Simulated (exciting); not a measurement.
# Core excitons at the N K edge of AlN

How far do the exchange and direct terms reshape the N K edge of AlN?

Program: exciting sodium. Level of theory: X-ray absorption, core-level Bethe-Salpeter equation, exchange and statically screened direct term, Tamm-Dancoff, all-electron LAPW+lo PBE. Results are calculated unless marked as measured.

## 1. Starting point

It takes space group F-43m (No. 216, cubic). Conventional cell: a = 4.368 Å, b = 4.368 Å, c = 4.368 Å, α = 90.00°, β = 90.00°, γ = 90.00°. Nearest to Al lie 4 N at 1.89 Å. Nearest to N lie 4 Al at 1.89 Å. Farther neighbours and most contacts between anions are not listed.

Coordinates:

```xyz
2
Lattice="0.0000 2.1840 2.1840 2.1840 0.0000 2.1840 2.1840 2.1840 0.0000" Properties=species:S:1:pos:R:3 pbc="T T T"
Al    0.0000    0.0000    0.0000
N     1.0920    1.0920    1.0920
```

Differences between curves are given as r.m.s. difference over r.m.s. height.

## 2. Ground state

The species files are the program's own, with muffin-tin radii set in the input.

input.xml

```
<input>
  <title>AlN</title>
  <structure speciespath="." autormt="false" epslat="1.0e-5">
    <crystal>
      <basevect>0.0000000000 4.1271496848 4.1271496848</basevect>
      <basevect>4.1271496848 0.0000000000 4.1271496848</basevect>
      <basevect>4.1271496848 4.1271496848 0.0000000000</basevect>
    </crystal>
    <species speciesfile="Al.xml" rmt="2.010">
      <atom coord="0.0000000000 0.0000000000 0.0000000000"/>
    </species>
    <species speciesfile="N.xml" rmt="1.457">
      <atom coord="0.2500000000 0.2500000000 0.2500000000"/>
    </species>
  </structure>
  <groundstate do="fromscratch" xctype="GGA_PBE" ngridk="6 6 6" rgkmax="7" gmaxvr="14" nempty="8" swidth="0.001" maxscl="100" epsengy="1e-5"/>
</input>
```

Command:

```sh
$ OMP_NUM_THREADS=1 mpirun -n 2 exciting
```

Numbers of over 12 decimals in the logs are rounded to 6 here.

What it wrote:

```text
EXCITING SODIUM started
********************************************************************************
* Ground-state run starting from atomic densities                              *
********************************************************************************
+ Starting initialization                                                      +
[... lattice and species ...]
 Spin treatment                             :    spin-unpolarised
 Number of Bravais lattice symmetries       :      48
[...]
valence-band maximum at    1      0.0000  0.0000  0.0000
     conduction-band minimum at   16      0.5000  0.5000  0.0000
+ Self-consistent loop stopped                                                 +
 STATE.OUT is written
********************************************************************************
* Groundstate module stopped                                                   *
********************************************************************************
 Total time spent (seconds)                 :        13.64
| EXCITING SODIUM stopped                                                      =
[key lines of the parts left out:]
Total energy                               :      -297.68534311
Fermi energy                               :         0.27426987
```

It took 15 s on 2 MPI ranks of Arm Neoverse V2, shared host.

The mesh shows a gap of 3.33 eV. Core levels (Dirac, from the valence top):

| atom | level | energy (eV) |
| --- | --- | --- |
| Al | 1s1/2 | -1503.1 |
| Al | 2s1/2 | -100.4 |
| N | 1s1/2 | -373.5 |

## 3. A richer basis for the empty states

Each species file gets more local orbitals, built from u and its energy derivative at 0.15 Ha and u at 0.9 Ha.

input.xml is that of step 2.

SPECIES.xml, added lines

```
<lo l="L">  <!-- L = 0, 1, 2 -->
  <wf matchingOrder="0" trialEnergy="0.1500" searchE="false"/>
  <wf matchingOrder="1" trialEnergy="0.1500" searchE="false"/>
  <wf matchingOrder="0" trialEnergy="0.9000" searchE="false"/>
</lo>
```

Command:

```sh
$ OMP_NUM_THREADS=1 mpirun -n 2 exciting
```

What it wrote:

```text
EXCITING SODIUM started
********************************************************************************
* Ground-state run starting from atomic densities                              *
********************************************************************************
+ Starting initialization                                                      +
[... lattice and species ...]
 Spin treatment                             :    spin-unpolarised
 Number of Bravais lattice symmetries       :      48
[...]
valence-band maximum at    1      0.0000  0.0000  0.0000
     conduction-band minimum at   16      0.5000  0.5000  0.0000
+ Self-consistent loop stopped                                                 +
 STATE.OUT is written
********************************************************************************
* Groundstate module stopped                                                   *
********************************************************************************
 Total time spent (seconds)                 :        12.01
| EXCITING SODIUM stopped                                                      =
[key lines of the parts left out:]
Total energy                               :      -297.68569771
Fermi energy                               :         0.27470141
```

It took 14 s on 2 MPI ranks.

Against the first ground state the total energy moves by -5 meV an atom and the gap by 0.00 eV.

## 4. Screening, kernels and BSE for N atom 2

The absorber has 4 Al at 1.89 Å (tetrahedral, site symmetry -43m).

Edit input.xml of step 3 so:

```diff
@@ -15,3 +15,20 @@
   </structure>
-  <groundstate do="fromscratch" xctype="GGA_PBE" ngridk="6 6 6" rgkmax="7" gmaxvr="14" nempty="8" swidth="0.001" maxscl="100" epsengy="1e-5"/>
+  <groundstate do="skip" xctype="GGA_PBE" ngridk="6 6 6" rgkmax="7" gmaxvr="14" nempty="8" swidth="0.001" maxscl="100" epsengy="1e-5"/>
+  <xs xstype="BSE" ngridk="6 6 6" ngridq="6 6 6" vkloff="0.097 0.273 0.493" rgkmax="7" nempty="15" gqmax="3" lmaxapwwf="5" lmaxemat="2" broad="0.01654" tevout="true">
+    <energywindow intv="13.406 15.023" points="439"/>
+    <screening screentype="full" nempty="29"/>
+    <BSE xas="true" xasspecies="2" xasatom="1" xasedge="K" bsetype="singlet" nstlxas="1 11"/>
+    <qpointset>
+      <qpoint>0 0 0</qpoint>
+    </qpointset>
+    <plan>
+      <doonly task="xsgeneigvec"/>
+      <doonly task="writepmatxs"/>
+      <doonly task="scrgeneigvec"/>
+      <doonly task="scrwritepmat"/>
+      <doonly task="screen"/>
+      <doonly task="scrcoulint"/>
+      <doonly task="exccoulint"/>
+    </plan>
+  </xs>
 </input>
```

input.xml for the last start (plan only)

```
  <plan>
    <doonly task="bse"/>
  </plan>
```

Command:

```sh
$ OMP_NUM_THREADS=1 mpirun -n 2 exciting
$ OMP_NUM_THREADS=2 exciting
```

What it wrote:

```text
| EXCITING SODIUM started for task xsgeneigvec ( 301)                          =
One-shot GS runs for BSE calculations
One-shot GS runs for k+qmt/2 grids
Info(xsgeneigvec): Generating eigenvectors for Q-point      1
Info(xsgeneigvec): Generation of eigenvectors finished
| EXCITING SODIUM started for task writepmatxs ( 320)                          =
Info(writepmatxs): Momentum matrix elements finished
| EXCITING SODIUM started for task scrgeneigvec ( 401)                         =
One-shot GS runs for BSE calculations
One-shot GS runs for k+qmt/2 grids
[...]
Info(setup_bse_block): Setting up RR part of hamiltonian
Info(setup_bse_block): Singlet spin state
Info(bse): Diagonalizing RR Hamiltonian (TDA)
Info(bse): Invoking Lapack routine ZHEEVR
      4752 eigen solutions found in the interval:
         i1=       1 i2=    4752
Info(bse): Writing excition energies and oscillator strengths to text file.
Info(makespectrum_dist): Making spectrum using formula for coupling with time reversed AR basis.
Info(makespectrum_dist): Using formalism for vanishing momentum transfer.
Info(writederived): Writing quantities derived from the macroscopic dielectric function.
Info(bselauncher): Spectrum finished for iqmt=  1
Info(bselauncher): All done for BSE type singlet
```

Elapsed: 18 min, on 2 MPI ranks.

Wall time by task: xsgeneigvec 6.7 s, writepmatxs 8.4 s, scrgeneigvec 6.7 s, scrwritepmat 2 s, screen 2.7 min, scrcoulint 9.5 min, exccoulint 3.8 min, bse 75 s.

The N K spectrum of N atom 2 (energy from the Kohn–Sham onset, core level to the lowest empty state found on the meshes used, 376.79 eV; the ground-state mesh sets it, and the shifted mesh has its lowest transition 0.26 eV above it; Im ε scaled to the maximum of the singlet run; cut below the end of the band set):

| E (eV) | Im ε |
| --- | --- |
| -3.5 | 0.02 |
| -3.0 | 0.03 |
| -2.5 | 0.03 |
| -2.0 | 0.04 |
| -1.5 | 0.05 |
| -1.0 | 0.08 |
| -0.5 | 0.13 |
| 0.0 | 0.26 |
| 0.5 | 0.51 |
| 1.0 | 0.84 |
| 1.5 | 0.91 |
| 2.0 | 0.73 |
| 2.5 | 0.54 |
| 3.0 | 0.45 |
| 3.5 | 0.40 |
| 4.0 | 0.38 |
| 4.5 | 0.52 |
| 5.0 | 0.93 |
| 5.5 | 0.93 |
| 6.0 | 0.72 |
| 6.5 | 0.65 |
| 7.0 | 0.74 |
| 7.5 | 0.59 |
| 8.0 | 0.40 |
| 8.5 | 0.31 |
| 9.0 | 0.28 |
| 9.5 | 0.24 |
| 10.0 | 0.21 |
| 10.5 | 0.19 |
| 11.0 | 0.19 |
| 11.5 | 0.19 |
| 12.0 | 0.15 |
| 12.5 | 0.13 |
| 13.0 | 0.11 |
| 13.5 | 0.11 |
| 14.0 | 0.13 |
| 14.5 | 0.15 |
| 15.0 | 0.17 |
| 15.5 | 0.17 |
| 16.0 | 0.16 |
| 16.5 | 0.15 |
| 17.0 | 0.15 |
| 17.5 | 0.15 |
| 18.0 | 0.18 |
| 18.5 | 0.25 |
| 19.0 | 0.38 |
| 19.5 | 0.48 |
| 20.0 | 0.43 |

Maxima (height): 1.3 eV (0.93), 5.2 eV (1.00), 7.0 eV (0.74), 15.3 eV (0.18) and 19.6 eV (0.48).

The Hamiltonian has 4752 rows. The lowest groups of eigenvalues and the brightest ones, on the scale above (the program counts from the shifted mesh's onset, 0.26 eV higher). Core spinors bring spin-forbidden partners, so dark means forbidden by spin or by symmetry, and the shifted mesh splits states that symmetry would keep together:

| energy (eV) | states within 10 meV | relative strength |
| --- | --- | --- |
| -0.281 | 2 | 0.0083 |
| -0.211 | 4 | 0.033 |
| 0.126 | 2 | 0.10 |
| 0.151 | 2 | 0.060 |
| 0.171 | 2 | 0.094 |
| 0.304 | 2 | 0.18 |
| 0.979 | 2 | 0.41 |
| 1.012 | 2 | 0.66 |
| 1.187 | 1 | 1.00 |
| 1.300 | 2 | 0.43 |
| 4.966 | 2 | 0.41 |
| 5.048 | 2 | 0.45 |
| 5.132 | 1 | 0.57 |

## 5. Independent particles

Edit input.xml of step 4 so:

```diff
@@ -19,3 +19,3 @@
     <screening screentype="full" nempty="29"/>
-    <BSE xas="true" xasspecies="2" xasatom="1" xasedge="K" bsetype="singlet" nstlxas="1 11"/>
+    <BSE xas="true" xasspecies="2" xasatom="1" xasedge="K" bsetype="IP" nstlxas="1 11"/>
     <qpointset>
@@ -24,9 +24,3 @@
     <plan>
-      <doonly task="xsgeneigvec"/>
-      <doonly task="writepmatxs"/>
-      <doonly task="scrgeneigvec"/>
-      <doonly task="scrwritepmat"/>
-      <doonly task="screen"/>
-      <doonly task="scrcoulint"/>
-      <doonly task="exccoulint"/>
+      <doonly task="bse"/>
     </plan>
```

Command:

```sh
$ OMP_NUM_THREADS=2 exciting
```

What it wrote:

```text
| EXCITING SODIUM started for task bse ( 445)                                  =
Info(bselauncher): Init time:    0.303669
Info(bselauncher): Setting up and diagonalizing BSE Hamiltonian.
Info(bselauncher): Using momentum transfer vectors from list :   1 to  1
Info(bselauncher): Distributing qmt-points over   1 processes.
Info(bselauncher): BSE type: IP
Info(bselauncher): Momentum transfer list index: iqmt=  1
Info(bselauncher): Momentum transfer: vqmtl=   0.000   0.000   0.000
Info(bse): Inspecting occupations...
Info(setranges_modxs): Number of non-reduced k-points:      216
[...]
highest unoccupied state:  18
  Opening gap with a scissor of:      0.000/H      0.000/eV
Info(select_transitions): Number of participating transitions:    4752
Info(bse): Selecting transitions...
Info(bse):bsegap (eV):   377.053249
Info(bse): IP requested, nothing much to do
Info(bse): Writing excition energies and oscillator strengths to text file.
Info(makespectrum_dist): Making spectrum using formula for coupling with time reversed AR basis.
Info(makespectrum_dist): Using formalism for vanishing momentum transfer.
Info(writederived): Writing quantities derived from the macroscopic dielectric function.
Info(bselauncher): Spectrum finished for iqmt=  1
Info(bselauncher): All done for BSE type IP
```

Run time: 1.5 s. Hardware: 2 threads.

Maxima (height): 3.5 eV (0.37), 6.7 eV (0.47), 8.7 eV (0.91), 12.2 eV (0.39) and 16.0 eV (0.22). The spectrum differs from the singlet run by 77 % r.m.s. Moving the earlier curve by +3.1 eV leaves 42 %. The highest maximum lies at 8.7 eV (0.91), against 5.2 eV (1.00).

## 6. Exchange alone

Edit input.xml of step 5 so:

```diff
@@ -19,3 +19,3 @@
     <screening screentype="full" nempty="29"/>
-    <BSE xas="true" xasspecies="2" xasatom="1" xasedge="K" bsetype="IP" nstlxas="1 11"/>
+    <BSE xas="true" xasspecies="2" xasatom="1" xasedge="K" bsetype="RPA" nstlxas="1 11"/>
     <qpointset>
```

Command:

```sh
$ OMP_NUM_THREADS=2 exciting
```

What it wrote:

```text
| EXCITING SODIUM started for task bse ( 445)                                  =
Info(bselauncher): Init time:    0.302191
Info(bselauncher): Setting up and diagonalizing BSE Hamiltonian.
Info(bselauncher): Using momentum transfer vectors from list :   1 to  1
Info(bselauncher): Distributing qmt-points over   1 processes.
Info(bselauncher): BSE type: RPA
Info(bselauncher): Momentum transfer list index: iqmt=  1
Info(bselauncher): Momentum transfer: vqmtl=   0.000   0.000   0.000
Info(bse): Inspecting occupations...
Info(setranges_modxs): Number of non-reduced k-points:      216
[...]
Info(setup_bse_block): Setting up RR part of hamiltonian
Info(setup_bse_block): Using RPA approximation
Info(bse): Diagonalizing RR Hamiltonian (TDA)
Info(bse): Invoking Lapack routine ZHEEVR
      4752 eigen solutions found in the interval:
         i1=       1 i2=    4752
Info(bse): Writing excition energies and oscillator strengths to text file.
Info(makespectrum_dist): Making spectrum using formula for coupling with time reversed AR basis.
Info(makespectrum_dist): Using formalism for vanishing momentum transfer.
Info(writederived): Writing quantities derived from the macroscopic dielectric function.
Info(bselauncher): Spectrum finished for iqmt=  1
Info(bselauncher): All done for BSE type RPA
```

Run time: 75 s. Hardware: 2 threads.

Maxima (height): 3.5 eV (0.35), 6.7 eV (0.44), 8.8 eV (0.89), 12.2 eV (0.40) and 16.0 eV (0.22). Against the independent-particle run the r.m.s. difference is 5 %.

## 7. A changed run

In this try the input is made faulty on purpose, to show what that does.

Edit input.xml of step 6 so:

```diff
@@ -16,6 +16,6 @@
   <groundstate do="skip" xctype="GGA_PBE" ngridk="6 6 6" rgkmax="7" gmaxvr="14" nempty="8" swidth="0.001" maxscl="100" epsengy="1e-5"/>
-  <xs xstype="BSE" ngridk="6 6 6" ngridq="6 6 6" vkloff="0.097 0.273 0.493" rgkmax="7" nempty="15" gqmax="3" lmaxapwwf="5" lmaxemat="2" broad="0.01654" tevout="true">
+  <xs xstype="BSE" ngridk="4 4 4" ngridq="4 4 4" vkloff="0 0 0" rgkmax="7" nempty="15" gqmax="3" lmaxapwwf="5" lmaxemat="2" broad="0.01654" tevout="true">
     <energywindow intv="13.406 15.023" points="439"/>
     <screening screentype="full" nempty="29"/>
-    <BSE xas="true" xasspecies="2" xasatom="1" xasedge="K" bsetype="RPA" nstlxas="1 11"/>
+    <BSE xas="true" xasspecies="2" xasatom="1" xasedge="K" bsetype="singlet" nstlxas="1 11"/>
     <qpointset>
@@ -24,3 +24,9 @@
     <plan>
-      <doonly task="bse"/>
+      <doonly task="xsgeneigvec"/>
+      <doonly task="writepmatxs"/>
+      <doonly task="scrgeneigvec"/>
+      <doonly task="scrwritepmat"/>
+      <doonly task="screen"/>
+      <doonly task="scrcoulint"/>
+      <doonly task="exccoulint"/>
     </plan>
```

input.xml for the last start (plan only)

```
  <plan>
    <doonly task="bse"/>
  </plan>
```

Command:

```sh
$ OMP_NUM_THREADS=1 mpirun -n 2 exciting
$ OMP_NUM_THREADS=2 exciting
```

What it wrote:

```text
| EXCITING SODIUM started for task xsgeneigvec ( 301)                          =
One-shot GS runs for BSE calculations
One-shot GS runs for k+qmt/2 grids
Info(xsgeneigvec): Generating eigenvectors for Q-point      1
Info(xsgeneigvec): Generation of eigenvectors finished
| EXCITING SODIUM started for task writepmatxs ( 320)                          =
Info(writepmatxs): Momentum matrix elements finished
| EXCITING SODIUM started for task scrgeneigvec ( 401)                         =
One-shot GS runs for BSE calculations
One-shot GS runs for k+qmt/2 grids
[...]
Info(setup_bse_block): Setting up RR part of hamiltonian
Info(setup_bse_block): Singlet spin state
Info(bse): Diagonalizing RR Hamiltonian (TDA)
Info(bse): Invoking Lapack routine ZHEEVR
      1408 eigen solutions found in the interval:
         i1=       1 i2=    1408
Info(bse): Writing excition energies and oscillator strengths to text file.
Info(makespectrum_dist): Making spectrum using formula for coupling with time reversed AR basis.
Info(makespectrum_dist): Using formalism for vanishing momentum transfer.
Info(writederived): Writing quantities derived from the macroscopic dielectric function.
Info(bselauncher): Spectrum finished for iqmt=  1
Info(bselauncher): All done for BSE type singlet
```

Run time: 2.6 min. Hardware: 2 MPI ranks.

The input has a fault: a coarse mesh through the zone centre samples only symmetric points. In all it changes the k mesh from 6×6×6 to 4×4×4 and mesh offset from shifted to 0 0 0. The spectrum differs from the singlet run by 25 % r.m.s. The highest maximum lies at 1.3 eV (1.35), against 5.2 eV (1.00). The first bright state moves from 0.13 to 1.35 eV. The lowest bare transition of this run lies at 0.00 eV, against 0.26. A coarse mesh samples few band energies, and it inflates the long-range part of the attraction. Symmetric points repeat the same band energies.

| E (eV) | first run | this run |
| --- | --- | --- |
| -3.0 | 0.03 | 0.02 |
| -2.0 | 0.04 | 0.04 |
| -1.0 | 0.08 | 0.06 |
| 0.0 | 0.26 | 0.16 |
| 1.0 | 0.84 | 0.85 |
| 2.0 | 0.73 | 0.55 |
| 3.0 | 0.45 | 0.33 |
| 4.0 | 0.38 | 0.54 |
| 5.0 | 0.93 | 1.05 |
| 6.0 | 0.72 | 0.69 |
| 7.0 | 0.74 | 0.77 |
| 8.0 | 0.40 | 0.32 |
| 9.0 | 0.28 | 0.23 |
| 10.0 | 0.21 | 0.22 |
| 11.0 | 0.19 | 0.16 |
| 12.0 | 0.15 | 0.19 |
| 13.0 | 0.11 | 0.11 |
| 14.0 | 0.13 | 0.14 |
| 15.0 | 0.17 | 0.19 |
| 16.0 | 0.16 | 0.19 |
| 17.0 | 0.15 | 0.17 |
| 18.0 | 0.18 | 0.22 |
| 19.0 | 0.38 | 0.40 |
| 20.0 | 0.43 | 0.26 |

## 8. The levels of theory side by side

| level | curve passes 0.15 (eV) | highest maximum (eV) | its height |
| --- | --- | --- | --- |
| IP | 1.8 | 8.7 | 0.91 |
| RPA | 1.9 | 8.8 | 0.89 |
| singlet | -0.4 | 5.2 | 1.00 |

| E (eV) | IP | RPA | singlet |
| --- | --- | --- | --- |
| -3.0 | 0.01 | 0.01 | 0.03 |
| -2.0 | 0.01 | 0.01 | 0.04 |
| -1.0 | 0.02 | 0.02 | 0.08 |
| 0.0 | 0.03 | 0.03 | 0.26 |
| 1.0 | 0.07 | 0.07 | 0.84 |
| 2.0 | 0.18 | 0.17 | 0.73 |
| 3.0 | 0.35 | 0.33 | 0.45 |
| 4.0 | 0.34 | 0.33 | 0.38 |
| 5.0 | 0.19 | 0.18 | 0.93 |
| 6.0 | 0.33 | 0.30 | 0.72 |
| 7.0 | 0.45 | 0.42 | 0.74 |
| 8.0 | 0.62 | 0.57 | 0.40 |
| 9.0 | 0.87 | 0.86 | 0.28 |
| 10.0 | 0.68 | 0.71 | 0.21 |
| 11.0 | 0.41 | 0.42 | 0.19 |
| 12.0 | 0.39 | 0.40 | 0.15 |
| 13.0 | 0.27 | 0.28 | 0.11 |
| 14.0 | 0.15 | 0.16 | 0.13 |
| 15.0 | 0.17 | 0.18 | 0.17 |
| 16.0 | 0.22 | 0.22 | 0.16 |
| 17.0 | 0.19 | 0.19 | 0.15 |
| 18.0 | 0.14 | 0.14 | 0.18 |
| 19.0 | 0.14 | 0.14 | 0.38 |
| 20.0 | 0.26 | 0.25 | 0.43 |

## 9. Outcome

| Item | Value |
| --- | --- |
| absorber and edge | N K, atom 2 |
| surroundings | 4 Al at 1.89 Å (tetrahedral, site symmetry -43m) |
| first bright state | 0.13 eV from the Kohn–Sham onset, on this mesh |
| highest maximum | 5.2 eV |
| cost of the BSE run | 18 min on 2 MPI ranks of Arm Neoverse V2, shared host; the last task ran on as many threads |

In words: Is a core exciton bound? Undecided on this mesh: the first bright state (over 5 % of the brightest) lies at 0.13 eV from the Kohn–Sham onset and at -0.13 eV from the lowest bare transition of its own mesh; weaker or dark states reach down to -0.28 eV. Exchange alone changes the independent-particle spectrum by 5 % r.m.s. A mesh of 216 points doesn't converge binding energies. The kernel cutoff is low for a compact core orbital, so the effect of exchange is a lower bound. The zero comes from the unshifted 6×6×6 ground-state mesh; it is exact only where the band minimum lies on that mesh. The Kohn–Sham onset, 377 eV, is no photon energy: the scale needs a rigid shift. No quasiparticle correction widens the gap or stretches the bands. Vibrations and energy-dependent lifetimes are left out. The structure is a Materials Project entry, computed there, and may be a hypothetical form.

[Banner, clock and machine lines of the logs are left out without a mark of their own.]

[Logs are printed without paths, hosts, clocks, repeated set-up lines and the standing remarks that a program may print on its own settings, such as how far it seeks lower states.]

[Hosts, paths, dates, database ids (printed as entryN), source tags and the programs' standing remarks are cut or masked in the printed files.]
